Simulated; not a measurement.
Computed results, one entry a study.

```
PtCu3: spectral function in the small cell's zone
1.0
     3.71000    0.00000    0.00000
     0.00000    3.71000    0.00000
     0.00000    0.00000    3.71000
Pt Cu
1 3
Direct
  0.00000 0.00000 0.00000
  0.50000 0.50000 0.00000
  0.50000 0.00000 0.50000
  0.00000 0.50000 0.50000
# method: DFT, r2SCAN, plane-wave PAW, default files, scalar-relativistic
# program: unnamed code
# settings: cutoff 500 eV, 10×10×10 k-mesh, Fermi-Dirac occupations, smearing width 0.05 eV, photon energies (21.2, 60, 1253.6, 1486.7, 5414.7) eV, gaussian fwhm 0.3 eV, lorentzian fwhm at zero 0.05 eV, lorentzian slope 0.08 eV per eV, sample temperature 300 K, light linear, emission gaussian fwhm 0.2 eV, DOS k mesh 14×14×14, DOS method tetrahedron, spectral half width 0.08 eV, supercell matrix ([-1, 1, 1], [1, -1, 1], [1, 1, -1]), primitive lattice ([0.0, 1.855, 1.855], [1.855, 0.0, 1.855], [1.855, 1.855, 0.0]) Å, paw
# cost: 1 run, 9.9 s in all on 4 threads of AMD EPYC 7R13 (Zen 3), shared host (the runs of this entry)
# notes: Spin–orbit coupling is left out, which matters for the heavy atoms here.
# least gap of the main run, on its meshes and path: under 0.05 eV or none
# weight of the stored levels near the edges (6 eV each way at most) held by levels of under half a state: 40 %, in 12.8 levels a point
# strongest listed peak within 13 eV of the zero, at 1486.7 eV: 1.3 eV binding, mostly Pt 5d
# strongest listed peak within 13 eV of the zero, at 21.2 eV: 1.3 eV binding, mostly Pt 5d
# Pt 5d centre of the filled part: -3.05 eV (9.3 states an atom)
```

[Logs are printed without paths, hosts, clocks, repeated set-up lines and the standing remarks that a program may print on its own settings, such as how far it seeks lower states.]

[Hosts, paths, dates, database ids (printed as entryN), source tags and the programs' standing remarks are cut or masked in the printed files.]

[Maps of the electrostatic potential energy from the program leave out the sawtooth potential of an applied field or a dipole correction, so their vacuum need not be flat; work functions include it.]
